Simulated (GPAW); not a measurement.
**TiC: what the settings do to the optical spectrum**

Aim: to see which settings the spectrum of TiC depends on, and what each costs. The cell comes from an older database entry, whose edges can differ from later determinations, mostly by under a per cent.

Method: DFT, LDA, plane-wave PAW (GPAW data sets), scalar-relativistic, RPA, optical limit, in GPAW 26.7.0.

The database entry behind the starting cell differs from later determinations by our own check (0.1 to 0.3 % short, probably kX units), so it need not match the best structure at ambient conditions.

**1. Starting point**

It takes space group Fm-3m (No. 225, cubic). The conventional cell has a = 4.319 Å, b = 4.319 Å, c = 4.319 Å, α = 90.00°, β = 90.00°, γ = 90.00°. Ti has 6 C at 2.16 Å nearest. Nearest to C lie 6 Ti at 2.16 Å. Farther neighbours are not listed.

**2. Ground state**

The self-consistent density comes first; it also tells whether there is a gap, which decides the occupations and the need for a Drude term.

This step: DFT, LDA, plane-wave PAW (GPAW data sets), scalar-relativistic, ground state (GPAW 26.7.0).

Contents of gs.py:

```python
from ase import Atoms
from ase.dft.bandgap import bandgap
from gpaw import GPAW, PW, FermiDirac

atoms = Atoms(['Ti', 'C'],
              cell=[[0.000000000000, 2.159300000000, 2.159300000000],
                    [2.159300000000, 0.000000000000, 2.159300000000],
                    [2.159300000000, 2.159300000000, 0.000000000000]],
              scaled_positions=[[0.000000000000, 0.000000000000, 0.000000000000],
                                [0.500000000000, 0.500000000000, 0.500000000000]],
              pbc=[True, True, True])
atoms.calc = GPAW(mode=PW(500), xc='LDA', kpts={'size': (9, 9, 9), 'gamma': True},
                  occupations=FermiDirac(0.05), maxiter=150, txt='gs.txt')
print('energy (eV)', atoms.get_potential_energy())
print('Fermi level (eV)', atoms.calc.get_fermi_level())
print('valence electrons', atoms.calc.get_number_of_electrons())
print('gap (eV)', bandgap(atoms.calc, output=None)[0])
print('direct gap (eV)', bandgap(atoms.calc, direct=True, output=None)[0])
atoms.calc.write('gs.gpw')
```

Command:

```bash
OMP_NUM_THREADS=1 python gs.py
```

Numbers of over 12 decimals in the logs are rounded to 6 here.

Log:

```text
__  _  _
 | _ |_)|_||  |
 |__||  | ||/\| - 26.7.0

Versions:
  Python: 3.12.14
  ASE:    3.29.0
  Numpy:  2.5.5
  Scipy:  1.18.1
  Libxc:  7.0.0

Input parameters:
  mode=PW(ecut=500.0),
  kpts=MonkhorstPack(size=(9, 9, 9), gamma=True),
  maxiter=150,
  occupations=Occupations(name='fermi-dirac', width=0.05, fixmagmom=False),
  xc=XC(name='LDA')

Diagonalizing LCAO Hamiltonian
Converting LCAO to pw mode

[...]
| band index |      eig [eV] | occ [0-2] |
|          0 |       -45.924 |     2.000 |
|          1 |       -22.267 |     2.000 |
|          2 |       -22.267 |     2.000 |
[...]
|         12 |        11.755 |     0.000 |
|         13 |        20.729 |     0.000 |

No gap
No difference between direct/indirect transitions

--- standard output ---
energy (eV) -19.393538
Fermi level (eV) 9.986361
valence electrons 16.0
gap (eV) 0.0
direct gap (eV) 0.0
[key lines of the parts left out:]
Converged in 9 steps
Free energy:     -19.394925
dipole moment: (-13.853375, -13.853375, -13.853375)  # |e|*Ang
```

Run time: 9.8 s. Hardware: 1 thread of Arm Neoverse N1, shared host; peak memory 0.13 GiB.

Numbers from this step:

| Quantity | Value |
| --- | --- |
| energy | -19.39 eV |
| Fermi energy | 9.986 eV |
| electrons | 16 |

There are states at the Fermi level within the smearing, so the occupations stay smeared and the carriers get a Drude term.

**3. Bands for the response**

The response needs many more empty bands than the density does.

This step: DFT, LDA, plane-wave PAW (GPAW data sets), scalar-relativistic, bands at fixed density (GPAW 26.7.0).

Contents of nscf.py:

```python
from ase.dft.bandgap import bandgap
from gpaw import GPAW, FermiDirac

calc = GPAW('gs.gpw').fixed_density(kpts={'size': (24, 24, 24), 'gamma': True}, nbands=27, convergence={'bands': 21},
                                    occupations=FermiDirac(0.05), txt='nscf.txt')
print('gap (eV)', bandgap(calc, output=None)[0])
print('direct gap (eV)', bandgap(calc, direct=True, output=None)[0])
print('top band over the Fermi level (eV)', min(calc.get_eigenvalues(kpt=k)[20] for k in range(len(calc.get_ibz_k_points()))) - calc.get_fermi_level())
calc.write('full.gpw', mode='all')
```

Command:

```bash
OMP_NUM_THREADS=1 python nscf.py
```

Log:

```text
Diagonalizing LCAO Hamiltonian
Converting LCAO to pw mode
convergence criteria:
- Maximum integral of absolute [eigenst]ate change: 4e-08 eV^2 / valence electron
maximum number of iterations: 150

SCF iterations
|iter     |      energy | eigst |  dens |
|iter:   1||             | +2.16 |       |
|iter:   2||             | +0.30 |       |
|iter:   3||             | -1.53 |       |
|iter:   4||             | -3.28 |       |
|iter:   5||             | -5.04 |       |
|iter:   6||             | -6.72 |       |
|iter:   7||             | -7.79c|       |
SCF steps: 7
  __  _  _
 | _ |_)|_||  |
 |__||  | ||/\| - 26.7.0

Versions:
  Python: 3.12.14
  ASE:    3.29.0
  Numpy:  2.5.5
  Scipy:  1.18.1
  Libxc:  7.0.0

Input parameters:
  mode=PW(ecut=500.0),
  convergence={'bands': 21},
  gpts=array([16, 16, 16]),
  kpts=MonkhorstPack(size=(24, 24, 24), gamma=True),
  maxiter=150,
  nbands=27,
  occupations=Occupations(name='fermi-dirac', width=0.05, fixmagmom=False),
  parallel={},
  xc=XC(name='LDA')

--- standard output ---
gap (eV) 0.0
direct gap (eV) 0.0
top band over the Fermi level (eV) 27.199973
```

Elapsed: 1.8 min, on 1 thread; peak memory 0.28 GiB.

**4. Dielectric function, RPA**

Transitions between filled and empty bands, summed over the zone, give the optical response, so mesh, band count and broadening shape it.

The induced potential is part of this response.

This step: DFT, LDA, plane-wave PAW (GPAW data sets), scalar-relativistic, RPA, optical limit (GPAW 26.7.0).

Contents of df.py:

```python
from gpaw.response.df import DielectricFunction

df = DielectricFunction('full.gpw', frequencies={'type': 'nonlinear', 'domega0': 0.03, 'omega2': 8},
                        ecut=50,
                        eta=0.15,
                        nbands=21,
                        rate=0.1,
                        txt='df.txt')
for direction in ['x']:
    df.get_dielectric_function(xc='RPA', direction=direction, filename=f'df_{direction}.csv')
```

Command:

```bash
OMP_NUM_THREADS=1 python df.py
```

Log:

```text
Using integrator: PointIntegrator
NonLinearFrequencyDescriptor(from 0.000 to 89.957 eV, 531 points)
Nonperiodic BCs:  [False False False]
Using integrator: PointIntegrator
NonLinearFrequencyDescriptor(from 0.000 to 89.957 eV, 531 points)
Nonperiodic BCs:  [False False False]
Using integrator: PointIntegrator

Calculating chi0 body with:
    Ground state adapter containing:
    Number of spins: 1
    Number of kpoints: 13824
    Number of irreducible kpoints: 413
    Number of completely occupied states: 5
    Number of partially occupied states: 9

[...]
Integral kind: spectral function wings

Calculating drude chi0 with:
    Number of frequency points:531
    Plasma frequency decay rate: 0.1 eV

    Ground state adapter containing:
    Number of spins: 1
    Number of kpoints: 13824
    Number of irreducible kpoints: 413
    Number of completely occupied states: 5
    Number of partially occupied states: 9

Symmetries of q_c:
    Direct symmetries (Uq -> q): 48
    Indirect symmetries (TUq -> q): 0
In total 48 allowed symmetries.

413 groups of equivalent kpoints. 97.012442% reduction.

Integral kind: intraband
Plasma frequency:
[[3.51-0.j 0.  +0.j 0.  +0.j]
 [0.  +0.j 3.51-0.j 0.  -0.j]
 [0.  -0.j 0.  -0.j 3.51-0.j]]
```

It took 30 s on 1 thread; peak memory 0.24 GiB.

Numbers from this step:

```
main peak of the optical conductivity above 1 eV, first axis : 6.866 eV
```

Im ε, E ∥ x against photon energy; read off at these points:

```
photon energy (eV)  Im ε, E ∥ x
               1.0         25.7
               2.0         16.2
               2.7         16.2
               3.0         14.5
               4.0         11.5
               5.0         11.8
               6.0         7.63
               6.9         9.33
               7.0         8.59
               8.0         4.54
               9.0         4.45
              10.0         2.66
              11.0         1.27
              12.0         1.53
              13.0         2.54
              14.0         2.28
              15.0         1.56
              16.0         1.48
              17.0         1.31
              18.0         1.13
              19.0         1.41
              20.0         1.15
              21.0        0.916
              22.0        0.483
              23.0        0.526
              24.0        0.428
              25.0        0.433
              26.0        0.272
              27.0        0.250
```

The Im ε, E ∥ x has a distinct peak at 6.87 eV. 

**5. ALDA kernel**

ALDA on top of RPA lets exchange and correlation respond too.

This step: DFT, LDA, plane-wave PAW (GPAW data sets), scalar-relativistic, linear-response TDDFT with the ALDA kernel, optical limit (GPAW 26.7.0).

Changes to df.py since step 4:

```diff
@@ -9,2 +9,2 @@
 for direction in ['x']:
-    df.get_dielectric_function(xc='RPA', direction=direction, filename=f'df_{direction}.csv')
+    df.get_dielectric_function(xc='ALDA', direction=direction, filename=f'df_{direction}.csv')
```

Command:

```bash
OMP_NUM_THREADS=1 python df.py
```

Log:

```text
Using integrator: PointIntegrator
NonLinearFrequencyDescriptor(from 0.000 to 89.957 eV, 531 points)
Nonperiodic BCs:  [False False False]
Using integrator: PointIntegrator
NonLinearFrequencyDescriptor(from 0.000 to 89.957 eV, 531 points)
Nonperiodic BCs:  [False False False]
Using integrator: PointIntegrator

Calculating chi0 body with:
    Ground state adapter containing:
    Number of spins: 1
    Number of kpoints: 13824
    Number of irreducible kpoints: 413
    Number of completely occupied states: 5
    Number of partially occupied states: 9

[...]
Integral kind: spectral function wings

Calculating drude chi0 with:
    Number of frequency points:531
    Plasma frequency decay rate: 0.1 eV

    Ground state adapter containing:
    Number of spins: 1
    Number of kpoints: 13824
    Number of irreducible kpoints: 413
    Number of completely occupied states: 5
    Number of partially occupied states: 9

Symmetries of q_c:
    Direct symmetries (Uq -> q): 48
    Indirect symmetries (TUq -> q): 0
In total 48 allowed symmetries.

413 groups of equivalent kpoints. 97.012442% reduction.

Integral kind: intraband
Plasma frequency:
[[3.51-0.j 0.  +0.j 0.  +0.j]
 [0.  +0.j 3.51-0.j 0.  -0.j]
 [0.  -0.j 0.  -0.j 3.51-0.j]]
```

Run time: 31 s. Hardware: 1 thread; peak memory 0.34 GiB.

Read-outs, printed or worked out from the files:

| Property | Result |
| --- | --- |
| main peak of the optical conductivity above 1 eV, first axis | 6.864 eV |

The runs together. The Im ε by photon energy; read off at these points:

```
photon energy (eV)  base run  ALDA kernel
               1.0      25.7         25.7
               2.0      16.2         16.2
               2.7      16.2         16.2
               3.0      14.5         14.5
               4.0      11.5         11.5
               5.0      11.8         11.8
               6.0      7.63         7.63
               6.9      9.33         9.27
               7.0      8.59         8.52
               8.0      4.54         4.48
               9.0      4.45         4.39
              10.0      2.66         2.62
              11.0      1.27         1.28
              12.0      1.53         1.56
              13.0      2.54         2.65
              14.0      2.28         2.35
              15.0      1.56         1.62
              16.0      1.48         1.54
              17.0      1.31         1.38
              18.0      1.13         1.25
              19.0      1.41         1.46
              20.0      1.15         1.10
              21.0     0.916        0.839
              22.0     0.483        0.445
              23.0     0.526        0.501
              24.0     0.428        0.424
              25.0     0.433        0.436
              26.0     0.272        0.281
              27.0     0.250        0.253
```

The conductivity's main peak above 1 eV hardly moves (6.866 to 6.864 eV), at about the same cost with the bands' step included (this step alone took 31 s, against 30 s).

The Im ε (base run) has a distinct peak at 6.87 eV. 

**6. Fewer bands**

The geometry of step 4 again, with the band count changed.

How many empty bands does the window need?

This step: DFT, LDA, plane-wave PAW (GPAW data sets), scalar-relativistic, RPA, optical limit (GPAW 26.7.0).

Contents of df.py:

```python
from gpaw.response.df import DielectricFunction

df = DielectricFunction('full.gpw', frequencies={'type': 'nonlinear', 'domega0': 0.03, 'omega2': 8},
                        ecut=50,
                        eta=0.15,
                        nbands=12,
                        rate=0.1,
                        txt='df.txt')
for direction in ['x']:
    df.get_dielectric_function(xc='RPA', direction=direction, filename=f'df_{direction}.csv')
```

Command:

```bash
OMP_NUM_THREADS=1 python df.py
```

Log:

```text
Using integrator: PointIntegrator
NonLinearFrequencyDescriptor(from 0.000 to 64.253 eV, 496 points)
Nonperiodic BCs:  [False False False]
Using integrator: PointIntegrator
NonLinearFrequencyDescriptor(from 0.000 to 64.253 eV, 496 points)
Nonperiodic BCs:  [False False False]
Using integrator: PointIntegrator

Calculating chi0 body with:
    Ground state adapter containing:
    Number of spins: 1
    Number of kpoints: 13824
    Number of irreducible kpoints: 413
    Number of completely occupied states: 5
    Number of partially occupied states: 9

[...]
Integral kind: spectral function wings

Calculating drude chi0 with:
    Number of frequency points:496
    Plasma frequency decay rate: 0.1 eV

    Ground state adapter containing:
    Number of spins: 1
    Number of kpoints: 13824
    Number of irreducible kpoints: 413
    Number of completely occupied states: 5
    Number of partially occupied states: 9

Symmetries of q_c:
    Direct symmetries (Uq -> q): 48
    Indirect symmetries (TUq -> q): 0
In total 48 allowed symmetries.

413 groups of equivalent kpoints. 97.012442% reduction.

Integral kind: intraband
Plasma frequency:
[[3.51-0.j 0.  +0.j 0.  +0.j]
 [0.  +0.j 3.51-0.j 0.  -0.j]
 [0.  -0.j 0.  -0.j 3.51-0.j]]
```

It took 21 s on 1 thread; peak memory 0.24 GiB.

Read-outs, printed or worked out from the files:

| Quantity | Value |
| --- | --- |
| main peak of the optical conductivity above 1 eV, first axis | 6.863 eV |

The runs together. The Im ε by photon energy; read off at these points:

```
photon energy (eV)  base run  fewer bands
               1.0      25.7         25.7
               2.0      16.2         16.2
               2.7      16.2         16.2
               3.0      14.5         14.5
               4.0      11.5         11.4
               5.0      11.8         11.5
               6.0      7.63         7.22
               6.9      9.33         8.60
               7.0      8.59         7.87
               8.0      4.54         3.64
               9.0      4.45         2.10
              10.0      2.66        0.795
              11.0      1.27        0.472
              12.0      1.53        0.562
              13.0      2.54        0.940
              14.0      2.28            -
              15.0      1.56            -
              16.0      1.48            -
              17.0      1.31            -
              18.0      1.13            -
              19.0      1.41            -
              20.0      1.15            -
              21.0     0.916            -
              22.0     0.483            -
              23.0     0.526            -
              24.0     0.428            -
              25.0     0.433            -
              26.0     0.272            -
              27.0     0.250            -
```

The conductivity's main peak above 1 eV hardly moves (6.866 to 6.863 eV), at about the same cost with the bands' step included (this step alone took 21 s, against 30 s).

The Im ε (base run) has a distinct peak at 6.87 eV. 

**7. Carrier damping, 0.01 eV**

The carriers' scattering rate is a typed number in the Drude term.

Changes to df.py since step 6:

```diff
@@ -5,4 +5,4 @@
                         eta=0.15,
-                        nbands=12,
-                        rate=0.1,
+                        nbands=21,
+                        rate=0.01,
                         txt='df.txt')
```

Command:

```bash
OMP_NUM_THREADS=1 python df.py
```

Log:

```text
Using integrator: PointIntegrator
NonLinearFrequencyDescriptor(from 0.000 to 89.957 eV, 531 points)
Nonperiodic BCs:  [False False False]
Using integrator: PointIntegrator
NonLinearFrequencyDescriptor(from 0.000 to 89.957 eV, 531 points)
Nonperiodic BCs:  [False False False]
Using integrator: PointIntegrator

Calculating chi0 body with:
    Ground state adapter containing:
    Number of spins: 1
    Number of kpoints: 13824
    Number of irreducible kpoints: 413
    Number of completely occupied states: 5
    Number of partially occupied states: 9

[...]
Integral kind: spectral function wings

Calculating drude chi0 with:
    Number of frequency points:531
    Plasma frequency decay rate: 0.01 eV

    Ground state adapter containing:
    Number of spins: 1
    Number of kpoints: 13824
    Number of irreducible kpoints: 413
    Number of completely occupied states: 5
    Number of partially occupied states: 9

Symmetries of q_c:
    Direct symmetries (Uq -> q): 48
    Indirect symmetries (TUq -> q): 0
In total 48 allowed symmetries.

413 groups of equivalent kpoints. 97.012442% reduction.

Integral kind: intraband
Plasma frequency:
[[3.51-0.j 0.  +0.j 0.  +0.j]
 [0.  +0.j 3.51-0.j 0.  -0.j]
 [0.  -0.j 0.  -0.j 3.51-0.j]]
```

Run time: 29 s. Hardware: 1 thread; peak memory 0.24 GiB.

Numbers from this step:

* main peak of the optical conductivity above 1 eV, first axis: 6.866 eV

The runs together. Im ε against photon energy; read off at these points:

```
photon energy (eV)  base run  carrier damping, 0.01 eV
               1.0      25.7                      23.5
               2.0      16.2                      15.9
               2.7      16.2                      16.1
               3.0      14.5                      14.4
               4.0      11.5                      11.5
               5.0      11.8                      11.7
               6.0      7.63                      7.62
               6.9      9.33                      9.32
               7.0      8.59                      8.58
               8.0      4.54                      4.54
               9.0      4.45                      4.45
              10.0      2.66                      2.66
              11.0      1.27                      1.27
              12.0      1.53                      1.52
              13.0      2.54                      2.54
              14.0      2.28                      2.28
              15.0      1.56                      1.56
              16.0      1.48                      1.48
              17.0      1.31                      1.31
              18.0      1.13                      1.13
              19.0      1.41                      1.41
              20.0      1.15                      1.15
              21.0     0.916                     0.916
              22.0     0.483                     0.483
              23.0     0.526                     0.525
              24.0     0.428                     0.427
              25.0     0.433                     0.432
              26.0     0.272                     0.272
              27.0     0.250                     0.250
```

The conductivity's main peak above 1 eV stays at 6.87 eV, at about the same cost with the bands' step included (this step alone took 29 s, against 30 s).

The Im ε (base run) has a distinct peak at 6.87 eV. 

(Part 1 of 2 ends here.)

[Machine, clock and banner lines and Python warnings are left out of the logs.]

[Logs are printed without paths, hosts, clocks, repeated set-up lines and the standing remarks that a program may print on its own settings, such as how far it seeks lower states.]

[Hosts, paths, dates, database ids (printed as entryN), source tags and the programs' standing remarks are cut or masked in the printed files.]
